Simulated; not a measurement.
# S_Cd (+1) in a 54-atom cell of CdS (F-43m), part 2 of 2

Wanted: the geometry of S_Cd at charge +1 in CdS (F-43m), and the states that it brings. We take a cell of 54 host atoms with 1 Cd taken out and 1 S put in.

Plane-wave PAW DFT, r2SCAN; relaxation and single points of a defect supercell at fixed charge in a uniform background.

So far. Step 2 (Relaxing the atoms, r2SCAN): Among the atoms that came to bonding distance: S28–S47 2.10 Å (from 2.55); S40–S47 2.10 Å (from 2.55).

### 3. Single point on the relaxed structure

Level of this step: plane-wave PAW DFT, r2SCAN; single point of a charged defect supercell on the structure relaxed with r2SCAN; PAW set soft_1.

Defect states can disperse in a cell of this size, so the energy is taken again at a 2×2×2 shifted mesh, on the relaxed structure. This run also reports how far each state near the gap is spread, and the spin density at the nuclei.

The sampling is now a 2×2×2 shifted mesh.

qp1_M1.point/input.yaml

```yaml
crystal:
  checkpoint: "../qp1_M1.relax.run"
  host: checkpoint
total_charge: 1
basis:
  ecutwfc: 500
  xc_grid: 2
hamiltonian:
  xc: r2scan
  pseudopotentials: { kind: paw, paw: { folder: soft_1 } }
kpoints:
  mp_grid: { grid: [2, 2, 2], shift: [0.5, 0.5, 0.5] }
magnetization:
  spin_polarized: true
  initial_magnetization: 1
  spin_locking: { lock_magnetization: hard }
scf:
  occupations: { method: fermi_dirac, width: 0.01 }
  max_iter: 100
output:
  forces: true
  eigenvalues: true
  charged_corrections:
    epsilon: 6.49
    static_epsilon: 10.34
    defect_position: [0.666667, 0.333333, 0.666667]
  eigenstates: { localisation: true }
  populations: true
  efg: {}
checkpoint:
  read: "../qp1_M1.relax.run"
  write: "../qp1_M1.point.run"
  compress: false
  write_wavefunctions: false
  write_every: 100000
```

On the command line:

```console
> dft run input.yaml --threads 5 --pin off --max-ram 37683MiB --backend cuda --events-out ev --progress --plain --runs-dir out
```

Numbers of over 12 decimals in the logs are rounded to 6 here.

What it wrote:

```text
[...]
crystal.checkpoint: the structure is that of <dir>, a `relax` run, at its step 13: its result, under r2scan at a charge of 1 e; 54 atoms read, 0 with a starting moment; crystal.structure_sha256 for this input is
Cd: output.efg is read without spin–orbit coupling, which moves field gradients at and beside such atoms by some per cent and up to a factor of two; PAW files take it under magnetization.noncollinear and magnetization.spin_orbit
[...]
concurrent solve slots: 4 of 5 are kept, ahead of what memory takes: no pass of the eigensolver takes more rounds on 4
[...]
GPU FFT provider: cuFFT
GPU libraries: cuBLAS 13.8.2, cuFFT 12.4.0, cuSOLVER 12.3.4
Crystal: 54 atoms, lattice volume = 1371.338 Å³
Basis set: ecut = 500 eV, 34717 PW (Γ), exchange–correlation on 192×192×192 points (8 copies of the dense FFT grid, shifted against one another)
Bands: 413, of which v1, the nominal top of the filled ones, is band 344 counted from 1 (343 counted from 0)
Symmetry: 1 space group operations
[...]
k-points: 4 of 8 (time reversal used)
[...]
Stability of the state it starts from, as read at its close in the collinear treatment: not read, because the mixer in use, unlike msr1, does not test its closes by its own steps (another_mixer); its run was given moments
Starting moments: Σ|m| = 1 μB on 54 of 54 sites; this step starts from the density that it was given
[...]
GPU buffer pool allocated for 884736 grid points (all kernels)
[...]
SCF iter  13: F=-240383.531102 eV  HF=-240383.531102 eV  |F-HF|=1.64e-8  |Δ(HF+E_count)|=   1.26e-7  Δρ=4.78e-7 (↑4.78e-7 ↓4.70e-7)  dr2=1.03e-8  dr2_τ=1.34e-10  dr2_m=5.17e-10  M=1.000 μB ∫|m|=1.153 μB  ethr=5.87e-12  ⟨swp⟩=5.0  Hψ=9986  notcnv=0
SCF 1 converged in 13 iterations: F = -240383.531102 eV  dr2 = 1.03e-8
[...]
this state was not tested for a lower state beside it, because the mixer in use, unlike msr1, does not test its closes by its own steps (another_mixer; see scf.mixing.algorithm and scf.lower_state_search)
SCF converged after 13 iterations
Magnetization: 1.0000 μB (344.0000 up, 343.0000 down)
Absolute magnetization: 1.1537 μB (∫|ρ↑−ρ↓|, with the PAW one-centre terms)
[...]
Per-site moments (μB) at R_I (Å): [(1.1102820724850094e-5, 1.046602), (0.00667679, 1.034690), (3.4497104292157604e-5, 1.043126), [... 51 left out ...]
Free energy (F): -240383.531102 eV
[...]
Internal energy: -240383.531102 eV  (E = F + TS)
E sigma→0 (E₀):  -240383.531102 eV
Fermi energy:    6.671849 (↑ 7.220031, ↓ 6.620462) eV
[...]
--- Forces (eV/Å), atoms counted from 1 ---
  atom   1  Cd     0.02500391     0.02250454     0.02639148
  atom   2  S     -0.02432795    -0.00838496    -0.00904753
  [... 2 atoms left out ...]
  atom   5  Cd     0.03207120    -0.00220811     0.01152287
  [... 16 atoms left out ...]
  atom  22  S     -0.07700771    -0.07740706    -0.08286864
  [... 1 atom left out ...]
  atom  24  S      0.04069059     0.04029989     0.00731549
  [... 3 atoms left out ...]
  atom  28  S      0.06172994     0.05327257     0.00261592
  atom  29  Cd    -0.02170566     0.05472188     0.05397795
  [... 10 atoms left out ...]
  atom  40  S      0.05027849     0.06314357     0.00855653
  atom  41  Cd     0.05395111    -0.02002700     0.05415563
  [... 1 atom left out ...]
  atom  43  Cd     0.03241848     0.03182205     0.02065491
  [... 1 atom left out ...]
  atom  45  Cd     0.05760024     0.05851642    -0.01515239
  [... 1 atom left out ...]
  atom  47  S     -0.10392741    -0.11180501     0.00404644
  [... 7 atoms left out ...]
  max |Σ_I F_I| component: 1.40e-3 eV/Å
--- PAW observables at the nuclei: V_zz in 10²¹ V/m², potentials from the cell's mean, atoms counted from 1 ---
  [... 8 lines on atoms farther from the defect left out ...]
  atom   5  Cd V_zz =   +15.842317   η = 0.3221   by run symmetry: allowed
            electrostatic potential = -7703.567619 V   contact ρ = 1092711.371657 e/Å³   contact ρ_s (e/Å³): all electrons +0.006826, valence +0.008217
  [... 32 lines on atoms farther from the defect left out ...]
  atom  22  S  V_zz =    +2.800826   η = 0.0531   by run symmetry: allowed
[...]
atom  24  S  V_zz =    -3.240041   η = 0.1931   by run symmetry: allowed
[...]
atom  28  S  V_zz =   +20.209244   η = 0.1827   by run symmetry: allowed
[...]
atom  29  Cd V_zz =    -2.275021   η = 0.7024   by run symmetry: allowed
[...]
atom  40  S  V_zz =   +20.132987   η = 0.1757   by run symmetry: allowed
[...]
atom  41  Cd V_zz =    -2.261055   η = 0.7089   by run symmetry: allowed
[...]
atom  43  Cd V_zz =    -4.558969   η = 0.7641   by run symmetry: allowed
[...]
atom  45  Cd V_zz =    +2.847049   η = 0.9037   by run symmetry: allowed
[...]
atom  47  S  V_zz =   -20.324788   η = 0.6016   by run symmetry: allowed
[...]
--- Charged-cell corrections in eV (Makov–Payne, q = +1.000 e, ε = 6.490 of the electrons, 10.340 with the ions) ---
[...]
E_corr1          = +0.288404  (monopole, q²α_M/2εL)
  F Makov-Payne    = n/a  (the rows are of the electrons' constant alone; dft place-levels tells what screens the charge)
[...]
--- Band table (eV; the first three rows and the last of 8) ---
[...]
[... further k-points left out ...]
--- Löwdin populations: 54 sites ---
  site symbol       q [e]    m [muB]
     0     Cd     18.6984     0.0000
     1      S      7.0943     0.0088
  [... 2 atoms left out ...]
     4     Cd     18.7176     0.0002
  [... 16 atoms left out ...]
    21      S      6.9319     0.2960
  [... 1 atom left out ...]
    23      S      6.9991     0.1161
  [... 3 atoms left out ...]
    27      S      6.5330     0.0541
    28     Cd     18.7004     0.0002
  [... 10 atoms left out ...]
    39      S      6.5340     0.0539
    40     Cd     18.7005     0.0002
  [... 1 atom left out ...]
    42     Cd     18.6997    -0.0008
  [... 1 atom left out ...]
    44     Cd     18.6986    -0.0013
  [... 1 atom left out ...]
    46      S      5.6494     0.3673
  [... 7 atoms left out ...]
  spilling = 0.007097 (of n_electrons = 687.000000)
```

Elapsed: 28 s, on 1 × NVIDIA H100 80GB HBM3 with 5 threads of AMD EPYC 7R13 (Zen 3), shared host; peak memory 3.8 GiB.

Under r2SCAN at a 2×2×2 shifted mesh the largest force component on this structure is 0.11 eV/Å, so it isn't at rest in these settings.

From eigenstates.tsv, first k-point; energies on the run's zero. The participation number counts the atoms that a state is spread over, of 54; bands count from 0.

```csv
spin,band,energy (eV),occupation,participation,largest share on,share
down,337,5.696,1.00,23.6,S24,0.13
down,338,5.795,1.00,32.4,S22,0.08
down,339,5.824,1.00,31.4,S24,0.07
down,340,6.094,1.00,26.9,S24,0.11
down,341,6.149,1.00,31.8,S36,0.05
down,342,6.192,1.00,9.8,S24,0.28
down,343,6.912,0.00,5.5,S47,0.31
down,344,8.099,0.00,21.7,S47,0.12
down,345,8.459,0.00,18.3,S47,0.15
down,346,9.210,0.00,7.3,S47,0.30
down,347,9.431,0.00,49.1,Cd11,0.04
up,338,5.774,1.00,33.8,S22,0.06
up,339,5.808,1.00,32.7,S24,0.06
up,340,5.943,1.00,9.0,S24,0.30
up,341,6.123,1.00,31.9,S20,0.05
up,342,6.138,1.00,31.8,S6,0.05
up,343,6.276,1.00,7.2,S47,0.24
up,344,8.013,0.00,14.0,S47,0.18
up,345,8.391,0.00,26.5,S47,0.11
up,346,9.144,0.00,7.0,S47,0.30
up,347,9.410,0.00,48.7,Cd11,0.04
up,348,9.662,0.00,41.3,Cd35,0.05
```

Under r2SCAN at the first k-point of a 2×2×2 shifted mesh, the highest filled state is spin up, spread over 7 of 54 atoms, and the lowest empty one, 0.64 eV above it, is spin down, spread over 5 of 54 atoms.

Löwdin populations of the atoms near the centre, and their excess over far atoms of the same element, which can also hold differences between inequivalent host sites (the log counts sites from 0):

```csv
atom,distance from the centre (Å),electrons,excess
S47,0.52,5.649,-1.448
S40,2.38,6.534,-0.563
S28,2.39,6.533,-0.564
S22,2.51,6.932,-0.165
S24,2.73,6.999,-0.098
Cd45,4.13,18.699,-0.001
Cd41,4.13,18.700,0.001
Cd29,4.14,18.700,0.001
```

The largest moments in the atoms' spheres: S47 0.22, S22 0.20, S24 0.08, S28 0.03, S40 0.03, S4 0.01 μB.

Contact couplings A = (2/3) μ0 ge μB gN μN ρs / (2S h), for each element's most abundant magnetic isotope:

```csv
atom,isotope,distance from the centre (Å),contact spin density (e/Å³),A (MHz)
S22,33S,2.51,1.22,62.3
Cd45,111Cd,4.13,-0.353,49.9
Cd41,111Cd,4.13,-0.252,35.5
Cd29,111Cd,4.14,-0.250,35.3
S47,33S,0.52,0.648,33.0
Cd53,111Cd,4.27,0.231,-32.5
Cd11,111Cd,4.27,0.228,-32.1
S24,33S,2.73,0.461,23.5
Cd43,111Cd,4.14,-0.151,21.4
Cd51,111Cd,4.27,0.129,-18.2
```

From the caveats of place-levels on the r2SCAN run of this state at a 2×2×2 shifted mesh, each cut to its opening words:

- charge +1 (1 μB): its alignment with the host at atomic sites is doubtful: the mean over the far sites moves by -0.0549 eV from their farther parts to their nearer, more than [...]
- charge +1 (1 μB): the far atoms show a dipole or second moment of the defect's charge, for which the correction takes or leaves out 0.056 eV: further moments aren't read, and [...]
- charge +1 (1 μB): flagged: stability check not made

### 4. Results

| Property | Result |
| --- | --- |
| charge | +1 |
| total moment | 1.00 μB, locked in the input |
| energy gained in the first finished relaxation of this state as set up | 1.50 eV, from the randomly displaced start |
| largest displacement from the ideal sites | 0.52 Å |
| neighbours of S47 | S 2.10, S 2.10, S 2.93, S 2.96, Cd 3.83, Cd 3.83 Å |
| correction by place-levels, image charge and alignment (r2SCAN) | 0.01 eV |
| move of S47 off its site | 0.52 Å |
| highest filled state at the first k-point | spin up, spread over 7 of 54 atoms |
| lowest empty state at the first k-point | 0.64 eV above it, spin down, spread over 5 of 54 atoms |
| largest moment in an atom's sphere | 0.22 μB on S47; 1 other comes within a tenth of that |
| largest contact hyperfine coupling | 62 MHz (33S, S22) |

In words: At charge +1 the cell relaxes by 1.50 eV from its start (a figure that depends in part on that start) in its first finished relaxation; after the last one (r2SCAN) atoms stand up to 0.52 Å from the ideal sites; at the first k-point the highest filled state is spread over 7 of 54 atoms and the lowest empty one lies 0.64 eV above it. place-levels (r2SCAN) holds charge +1 at 1 μB, and puts (+2/+1) at -0.09 eV and (+1/0) at 0.43 eV above the valence top, with a gap of 1.54 eV. The energy fell by 1.502 eV from the randomly displaced start; against the sites as typed, S47 ends farthest off, by 0.52 Å, once the mean shift is taken out. Against a neutral run at the same places, place-levels reads the difference in charge as narrow (0.46 Å where it is widest against the cell, wide from 1.76 Å); the carrier so read can be that of either run. What this leaves open: r2SCAN makes the gap too small and tends to spread out bound carriers; spin–orbit coupling, which can matter with heavy atoms, is left out; force components of up to 0.11 eV/Å remain in a run at the final settings.

[Logs are printed without paths, hosts, clocks, repeated set-up lines and the standing remarks that a program may print on its own settings, such as how far it seeks lower states.]

[Hosts, paths, dates, database ids (printed as entryN), source tags and the programs' standing remarks are cut or masked in the printed files.]

[A defect's name tells the site on which it was built; relaxed atoms can leave that site.]

[For some hosts the program warned that the k-mesh of the response run may be too coarse for force constants and the static dielectric constant; such warnings are not shown here.]
